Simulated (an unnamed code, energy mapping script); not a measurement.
# CuSiO3: J from the energies of magnetic orders, part 2 of 3

How strongly do the moments of CuSiO3 couple under PBEsol+U (7.2 eV)? The plan is to run several orders and fit a Heisenberg model.

PBEsol with U = 7.2 eV on Cu d, ortho-atomic projectors, low accuracy preset, cutoff 650 eV, k-point spacing 0.3 1/Å; plane waves, U on orthogonalised atomic orbitals unless named otherwise, collinear spin, no spin–orbit coupling.

So far. Step 3 (Parallel start in cell A (20 atoms)): The run ends ferromagnetic. Step 4 (Run 2 (compensated +−−+; cell A, 20 atoms)): The run ends antiferromagnetic, 6.75 meV a magnetic atom below the parallel order of its cell.

### 5. Compensated +−+− start in cell A (20 atoms)

This order reverses 2 of the 2 neighbours at 2.86 Å, 0 of the 2 neighbours at 4.48 Å and 0 of the 2 neighbours at 4.92 Å, counted for an average magnetic atom.

Contents of input.yaml:

```yaml
crystal:
  lattice:
    - [0.0, 0.0, -4.918236]
    - [0.0, -5.720506, 0.0]
    - [-8.958139, 0.0, 0.0]
  atoms:
    - { symbol: Si, position: [0.122141, 0.25, 0.25] }
    - { symbol: Si, position: [0.122141, 0.75, 0.25] }
    - { symbol: Si, position: [0.877859, 0.25, 0.75] }
    - { symbol: Si, position: [0.877859, 0.75, 0.75] }
    - { symbol: Cu, position: [0.5, 0.5, 0.5], spin: 1.0 }
    - { symbol: Cu, position: [0.5, 0.0, 0.5], spin: -1.0 }
    - { symbol: Cu, position: [0.5, 0.5, 0.0], spin: 1.0 }
    - { symbol: Cu, position: [0.5, 0.0, 0.0], spin: -1.0 }
    - { symbol: O, position: [0.304343, 0.25, 0.402746] }
    - { symbol: O, position: [0.304343, 0.75, 0.402746] }
    - { symbol: O, position: [0.695657, 0.25, 0.597254] }
    - { symbol: O, position: [0.695657, 0.75, 0.597254] }
    - { symbol: O, position: [0.304343, 0.25, 0.097254] }
    - { symbol: O, position: [0.304343, 0.75, 0.097254] }
    - { symbol: O, position: [0.695657, 0.25, 0.902746] }
    - { symbol: O, position: [0.695657, 0.75, 0.902746] }
    - { symbol: O, position: [0.054768, 0.5, 0.75] }
    - { symbol: O, position: [0.054768, 0.0, 0.75] }
    - { symbol: O, position: [0.945232, 0.5, 0.25] }
    - { symbol: O, position: [0.945232, 0.0, 0.25] }
magnetization:
  spin_polarized: true
kpoints:
  mp_grid: { grid: [5, 4, 3] }
hamiltonian:
  xc: pbesol
  hubbard:
    sites:
      - { species: Cu, l: d, u_eff: 7.2 }
      - { site: 4, l: d, u_eff: 7.2, starting_ns: [{ spin: up, occupation_matrix: cu3_major }, { spin: down, occupation_matrix: cu3_minor }] }
      - { site: 5, l: d, u_eff: 7.2, starting_ns: [{ spin: up, occupation_matrix: cu3_minor }, { spin: down, occupation_matrix: cu3_major }] }
      - { site: 6, l: d, u_eff: 7.2, starting_ns: [{ spin: up, occupation_matrix: cu4_major }, { spin: down, occupation_matrix: cu4_minor }] }
      - { site: 7, l: d, u_eff: 7.2, starting_ns: [{ spin: up, occupation_matrix: cu4_minor }, { spin: down, occupation_matrix: cu4_major }] }
    projectors: ortho-atomic
    occupation_matrices:
      cu3_major:
        matrix:
          - [0.997, -0.002, 0.0, -0.001, 0.0]
          - [-0.002, 0.992, 0.0, -0.004, 0.0]
          - [0.0, 0.0, 0.995, 0.0, 0.002]
          - [-0.001, -0.004, 0.0, 0.995, 0.0]
          - [0.0, 0.0, 0.002, 0.0, 0.996]
      cu3_minor:
        matrix:
          - [0.997, -0.002, 0.0, -0.002, 0.0]
          - [-0.002, 0.991, 0.0, -0.005, 0.0]
          - [0.0, 0.0, 0.65, 0.0, 0.329]
          - [-0.002, -0.005, 0.0, 0.994, 0.0]
          - [0.0, 0.0, 0.329, 0.0, 0.688]
      cu4_major:
        matrix:
          - [0.997, 0.002, 0.0, -0.001, 0.0]
          - [0.002, 0.992, 0.0, 0.004, 0.0]
          - [0.0, 0.0, 0.995, 0.0, -0.002]
          - [-0.001, 0.004, 0.0, 0.995, 0.0]
          - [0.0, 0.0, -0.002, 0.0, 0.996]
      cu4_minor:
        matrix:
          - [0.997, 0.002, 0.0, -0.002, 0.0]
          - [0.002, 0.991, 0.0, 0.005, 0.0]
          - [0.0, 0.0, 0.65, 0.0, -0.329]
          - [-0.002, 0.005, 0.0, 0.994, 0.0]
          - [0.0, 0.0, -0.329, 0.0, 0.688]
scf:
  occupations: { method: fermi_dirac, width: 0.05 }
output:
  eigenvalues: true
basis:
  ecutwfc: 650.0
accuracy: low
```

Launch:

```sh
$ dft run input.yaml --threads 4 --pin off --max-ram 14336MiB --backend cpu --events-out ev --progress --plain --runs-dir out
```

Numbers of over 12 decimals in the logs are rounded to 6 here.

The program printed:

```text
[...]
Crystal: 20 atoms, lattice volume = 252.035 Å³
Basis set: ecut = 650 eV, 9479 PW (Γ)
Bands: 104, of which v1, the nominal top of the filled ones, is band 82 counted from 1 (81 counted from 0)
Symmetry: 8 space group operations
[...]
k-points: 18 of 60
[...]
Starting moments: Σ|m| = 4 μB on 4 of 20 sites
[...]
k-point 0 ↑: bands = [... 78 lower, 4.5088, 4.5098, 4.5801, 4.6108, 7.3125, 7.4657, 8.6681, 10.3274, ... 18 higher]
  k-point 1 ↑: bands = [... 78 lower, 4.3046, 4.4819, 4.5303, 4.5694, 7.3522, 7.4287, 9.0633, 9.9059, ... 18 higher]
  k-point 2 ↑: bands = [... 78 lower, 4.3913, 4.4411, 4.4811, 4.5851, 7.1340, 7.3684, 9.3341, 10.8505, ... 18 higher]
  k-point 17 ↓: bands = [... 78 lower, 4.3044, 4.4024, 4.4257, 4.5881, 7.0527, 7.2098, 11.7426, 11.7714, ... 18 higher]
Occupation matrices written to <dir>
[key lines of the parts left out:]
SCF converged after 17 iterations
Magnetization: 0.0000 μB (82.0000 up, 82.0000 down)
Free energy (F): -35573.451427 eV
Fermi energy:    5.849325 eV
```

Wall time 27 s (4 threads of Arm Neoverse V1, shared host); peak memory 2.2 GiB.

The run ends antiferromagnetic, 4.67 meV a magnetic atom below the parallel order of its cell.

### 6. Order 4: parallel, cell B of 10 atoms

A new cell needs its own zero of energy.

Contents of input.yaml:

```yaml
crystal:
  lattice:
    - [0.0, 2.860253, 0.0]
    - [0.0, 0.0, 4.918236]
    - [8.958139, 0.0, 0.0]
  atoms:
    - { symbol: Si, position: [0.5, 0.877859, 0.75] }
    - { symbol: Si, position: [0.5, 0.122141, 0.25] }
    - { symbol: Cu, position: [0.0, 0.5, 0.5], spin: 1.0 }
    - { symbol: Cu, position: [0.0, 0.5, 0.0], spin: 1.0 }
    - { symbol: O, position: [0.5, 0.695657, 0.597254] }
    - { symbol: O, position: [0.5, 0.304343, 0.402746] }
    - { symbol: O, position: [0.5, 0.695657, 0.902746] }
    - { symbol: O, position: [0.5, 0.304343, 0.097254] }
    - { symbol: O, position: [0.0, 0.945232, 0.25] }
    - { symbol: O, position: [0.0, 0.054768, 0.75] }
magnetization:
  spin_polarized: true
kpoints:
  mp_grid: { grid: [8, 5, 3] }
hamiltonian:
  xc: pbesol
  hubbard:
    sites:
      - { species: Cu, l: d, u_eff: 7.2 }
      - { site: 2, l: d, u_eff: 7.2, starting_ns: [{ spin: up, occupation_matrix: cu3_major }, { spin: down, occupation_matrix: cu3_minor }] }
      - { site: 3, l: d, u_eff: 7.2, starting_ns: [{ spin: up, occupation_matrix: cu4_major }, { spin: down, occupation_matrix: cu4_minor }] }
    projectors: ortho-atomic
    occupation_matrices:
      cu3_major:
        matrix:
          - [0.997, -0.002, 0.0, -0.001, 0.0]
          - [-0.002, 0.992, 0.0, -0.004, 0.0]
          - [0.0, 0.0, 0.995, 0.0, 0.002]
          - [-0.001, -0.004, 0.0, 0.995, 0.0]
          - [0.0, 0.0, 0.002, 0.0, 0.996]
      cu3_minor:
        matrix:
          - [0.997, -0.002, 0.0, -0.002, 0.0]
          - [-0.002, 0.991, 0.0, -0.005, 0.0]
          - [0.0, 0.0, 0.65, 0.0, 0.329]
          - [-0.002, -0.005, 0.0, 0.994, 0.0]
          - [0.0, 0.0, 0.329, 0.0, 0.688]
      cu4_major:
        matrix:
          - [0.997, 0.002, 0.0, -0.001, 0.0]
          - [0.002, 0.992, 0.0, 0.004, 0.0]
          - [0.0, 0.0, 0.995, 0.0, -0.002]
          - [-0.001, 0.004, 0.0, 0.995, 0.0]
          - [0.0, 0.0, -0.002, 0.0, 0.996]
      cu4_minor:
        matrix:
          - [0.997, 0.002, 0.0, -0.002, 0.0]
          - [0.002, 0.991, 0.0, 0.005, 0.0]
          - [0.0, 0.0, 0.65, 0.0, -0.329]
          - [-0.002, 0.005, 0.0, 0.994, 0.0]
          - [0.0, 0.0, -0.329, 0.0, 0.688]
scf:
  occupations: { method: fermi_dirac, width: 0.05 }
output:
  eigenvalues: true
basis:
  ecutwfc: 650.0
accuracy: low
```

The program printed:

```text
[...]
Crystal: 10 atoms, lattice volume = 126.018 Å³
Basis set: ecut = 650 eV, 4711 PW (Γ)
Bands: 52, of which v1, the nominal top of the filled ones, is band 41 counted from 1 (40 counted from 0)
Symmetry: 8 space group operations
[...]
k-points: 30 of 120
[...]
Starting moments: Σ|m| = 2 μB on 2 of 10 sites
[...]
k-point 0 ↑: bands = [... 37 lower, 3.3633, 3.3911, 4.4285, 4.9863, 5.2266, 8.6314, 10.3178, 11.7036, ... 7 higher]
  k-point 1 ↑: bands = [... 37 lower, 3.3278, 3.7508, 4.2255, 5.0496, 5.1695, 9.0270, 9.8780, 11.4417, ... 7 higher]
  k-point 2 ↑: bands = [... 37 lower, 3.3728, 3.6236, 4.4855, 4.9805, 5.2194, 9.0852, 10.5228, 11.7580, ... 7 higher]
  k-point 29 ↓: bands = [... 37 lower, 3.4845, 4.3007, 4.4137, 7.1240, 7.1655, 12.2289, 12.6960, 13.0982, ... 7 higher]
Occupation matrices written to <dir>
[key lines of the parts left out:]
SCF converged after 15 iterations
Magnetization: 2.0000 μB (42.0000 up, 40.0000 down)
Free energy (F): -17786.716370 eV
Fermi energy:    6.080836 eV
```

It took 18 s on 4 threads; peak memory 1 GiB.

The run ends ferromagnetic. For each magnetic atom its energy differs from the parallel run of the first cell by 0.00 meV, an error that one common reference would have brought in.

### 7. Compensated +− start in cell B (10 atoms)

This order reverses 0 of the 2 neighbours at 2.86 Å, 2 of the 2 neighbours at 4.48 Å and 0 of the 2 neighbours at 4.92 Å, counted for an average magnetic atom.

input.yaml, as its differences from that of step 6:

```diff
@@ -9,3 +9,3 @@
     - { symbol: Cu, position: [0.0, 0.5, 0.5], spin: 1.0 }
-    - { symbol: Cu, position: [0.0, 0.5, 0.0], spin: 1.0 }
+    - { symbol: Cu, position: [0.0, 0.5, 0.0], spin: -1.0 }
     - { symbol: O, position: [0.5, 0.695657, 0.597254] }
@@ -26,3 +26,3 @@
       - { site: 2, l: d, u_eff: 7.2, starting_ns: [{ spin: up, occupation_matrix: cu3_major }, { spin: down, occupation_matrix: cu3_minor }] }
-      - { site: 3, l: d, u_eff: 7.2, starting_ns: [{ spin: up, occupation_matrix: cu4_major }, { spin: down, occupation_matrix: cu4_minor }] }
+      - { site: 3, l: d, u_eff: 7.2, starting_ns: [{ spin: up, occupation_matrix: cu4_minor }, { spin: down, occupation_matrix: cu4_major }] }
     projectors: ortho-atomic
```

The program printed:

```text
[...]
Crystal: 10 atoms, lattice volume = 126.018 Å³
Basis set: ecut = 650 eV, 4711 PW (Γ)
Bands: 52, of which v1, the nominal top of the filled ones, is band 41 counted from 1 (40 counted from 0)
Symmetry: 4 space group operations
[...]
k-points: 40 of 120
[...]
Starting moments: Σ|m| = 2 μB on 2 of 10 sites
[...]
k-point 0 ↑: bands = [... 37 lower, 3.4498, 3.5962, 4.5154, 5.1043, 7.6192, 8.6671, 10.3272, 11.7550, ... 7 higher]
  k-point 1 ↑: bands = [... 37 lower, 3.5801, 3.8216, 4.3127, 5.1111, 7.6163, 9.0623, 9.9060, 11.4688, ... 7 higher]
  k-point 2 ↑: bands = [... 37 lower, 3.6019, 3.6800, 4.5750, 5.0978, 7.6152, 9.1205, 10.5359, 11.8097, ... 7 higher]
  k-point 39 ↓: bands = [... 37 lower, 3.3353, 3.8611, 4.2050, 4.3541, 7.1389, 12.2033, 12.6786, 13.0388, ... 7 higher]
Occupation matrices written to <dir>
[key lines of the parts left out:]
SCF converged after 15 iterations
Magnetization: 0.0000 μB (41.0000 up, 41.0000 down)
Free energy (F): -17786.719999 eV
Fermi energy:    6.078088 eV
```

Wall time 22 s (4 threads); peak memory 1.2 GiB; 88 s of CPU time.

The run ends antiferromagnetic, 1.81 meV a magnetic atom below the parallel order of its cell.

### 8. Run 6 (parallel; cell C, 20 atoms)

A new cell needs its own zero of energy.

Contents of input.yaml:

```yaml
crystal:
  lattice:
    - [0.0, -2.860253, 0.0]
    - [-8.958139, 0.0, 0.0]
    - [0.0, 0.0, -9.836472]
  atoms:
    - { symbol: Si, position: [0.5, 0.25, 0.0610705] }
    - { symbol: Si, position: [0.5, 0.25, 0.5610705] }
    - { symbol: Si, position: [0.5, 0.75, 0.4389295] }
    - { symbol: Si, position: [0.5, 0.75, 0.9389295] }
    - { symbol: Cu, position: [0.0, 0.5, 0.25], spin: 1.0 }
    - { symbol: Cu, position: [0.0, 0.5, 0.75], spin: 1.0 }
    - { symbol: Cu, position: [0.0, 0.0, 0.25], spin: 1.0 }
    - { symbol: Cu, position: [0.0, 0.0, 0.75], spin: 1.0 }
    - { symbol: O, position: [0.5, 0.402746, 0.1521715] }
    - { symbol: O, position: [0.5, 0.402746, 0.6521715] }
    - { symbol: O, position: [0.5, 0.597254, 0.3478285] }
    - { symbol: O, position: [0.5, 0.597254, 0.8478285] }
    - { symbol: O, position: [0.5, 0.097254, 0.1521715] }
    - { symbol: O, position: [0.5, 0.097254, 0.6521715] }
    - { symbol: O, position: [0.5, 0.902746, 0.3478285] }
    - { symbol: O, position: [0.5, 0.902746, 0.8478285] }
    - { symbol: O, position: [0.0, 0.75, 0.027384] }
    - { symbol: O, position: [0.0, 0.75, 0.527384] }
    - { symbol: O, position: [0.0, 0.25, 0.472616] }
    - { symbol: O, position: [0.0, 0.25, 0.972616] }
magnetization:
  spin_polarized: true
kpoints:
  mp_grid: { grid: [8, 3, 3] }
hamiltonian:
  xc: pbesol
  hubbard:
    sites:
      - { species: Cu, l: d, u_eff: 7.2 }
      - { site: 4, l: d, u_eff: 7.2, starting_ns: [{ spin: up, occupation_matrix: cu3_major }, { spin: down, occupation_matrix: cu3_minor }] }
      - { site: 5, l: d, u_eff: 7.2, starting_ns: [{ spin: up, occupation_matrix: cu3_major }, { spin: down, occupation_matrix: cu3_minor }] }
      - { site: 6, l: d, u_eff: 7.2, starting_ns: [{ spin: up, occupation_matrix: cu4_major }, { spin: down, occupation_matrix: cu4_minor }] }
      - { site: 7, l: d, u_eff: 7.2, starting_ns: [{ spin: up, occupation_matrix: cu4_major }, { spin: down, occupation_matrix: cu4_minor }] }
    projectors: ortho-atomic
    occupation_matrices:
      cu3_major:
        matrix:
          - [0.997, -0.002, 0.0, -0.001, 0.0]
          - [-0.002, 0.992, 0.0, -0.004, 0.0]
          - [0.0, 0.0, 0.995, 0.0, 0.002]
          - [-0.001, -0.004, 0.0, 0.995, 0.0]
          - [0.0, 0.0, 0.002, 0.0, 0.996]
      cu3_minor:
        matrix:
          - [0.997, -0.002, 0.0, -0.002, 0.0]
          - [-0.002, 0.991, 0.0, -0.005, 0.0]
          - [0.0, 0.0, 0.65, 0.0, 0.329]
          - [-0.002, -0.005, 0.0, 0.994, 0.0]
          - [0.0, 0.0, 0.329, 0.0, 0.688]
      cu4_major:
        matrix:
          - [0.997, 0.002, 0.0, -0.001, 0.0]
          - [0.002, 0.992, 0.0, 0.004, 0.0]
          - [0.0, 0.0, 0.995, 0.0, -0.002]
          - [-0.001, 0.004, 0.0, 0.995, 0.0]
          - [0.0, 0.0, -0.002, 0.0, 0.996]
      cu4_minor:
        matrix:
          - [0.997, 0.002, 0.0, -0.002, 0.0]
          - [0.002, 0.991, 0.0, 0.005, 0.0]
          - [0.0, 0.0, 0.65, 0.0, -0.329]
          - [-0.002, 0.005, 0.0, 0.994, 0.0]
          - [0.0, 0.0, -0.329, 0.0, 0.688]
scf:
  occupations: { method: fermi_dirac, width: 0.05 }
output:
  eigenvalues: true
basis:
  ecutwfc: 650.0
accuracy: low
```

The program printed:

```text
[...]
Crystal: 20 atoms, lattice volume = 252.035 Å³
Basis set: ecut = 650 eV, 9439 PW (Γ)
Bands: 104, of which v1, the nominal top of the filled ones, is band 82 counted from 1 (81 counted from 0)
Symmetry: 16 space group operations
[...]
k-points: 20 of 72
[...]
Starting moments: Σ|m| = 4 μB on 4 of 20 sites
[...]
k-point 0 ↑: bands = [... 78 lower, 4.4285, 4.6157, 4.9697, 4.9863, 5.2054, 5.2266, 8.6314, 10.3178, ... 18 higher]
  k-point 1 ↑: bands = [... 78 lower, 4.4690, 4.5623, 4.9738, 4.9821, 5.2108, 5.2214, 8.9526, 9.7720, ... 18 higher]
  k-point 2 ↑: bands = [... 78 lower, 4.2255, 4.4645, 5.0333, 5.0496, 5.1506, 5.1695, 9.0270, 9.8780, ... 18 higher]
  k-point 19 ↓: bands = [... 78 lower, 4.4588, 4.5534, 7.1204, 7.1233, 7.1593, 7.1642, 12.0568, 12.1535, ... 18 higher]
Occupation matrices written to <dir>
[key lines of the parts left out:]
SCF converged after 15 iterations
Magnetization: 4.0000 μB (84.0000 up, 80.0000 down)
Free energy (F): -35573.432741 eV
Fermi energy:    6.080837 eV
```

Wall time 48 s (4 threads); peak memory 2.4 GiB; 3.1 min of CPU time.

The run ends ferromagnetic. For each magnetic atom its energy differs from the parallel run of the first cell by 0.00 meV, an error that one common reference would have brought in.

[end of part 2 of 3]

[Logs and program files are shortened in this print: banners, set-up blocks, solver, clock and traceback lines can be left out without a mark of their own.]

[Logs are printed without paths, hosts, clocks, repeated set-up lines and the standing remarks that a program may print on its own settings, such as how far it seeks lower states.]

[Hosts, paths, dates, database ids (printed as entryN), source tags and the programs' standing remarks are cut or masked in the printed files.]

[Where a cell is said to come from a database of computed structures, the database is the Materials Project.]
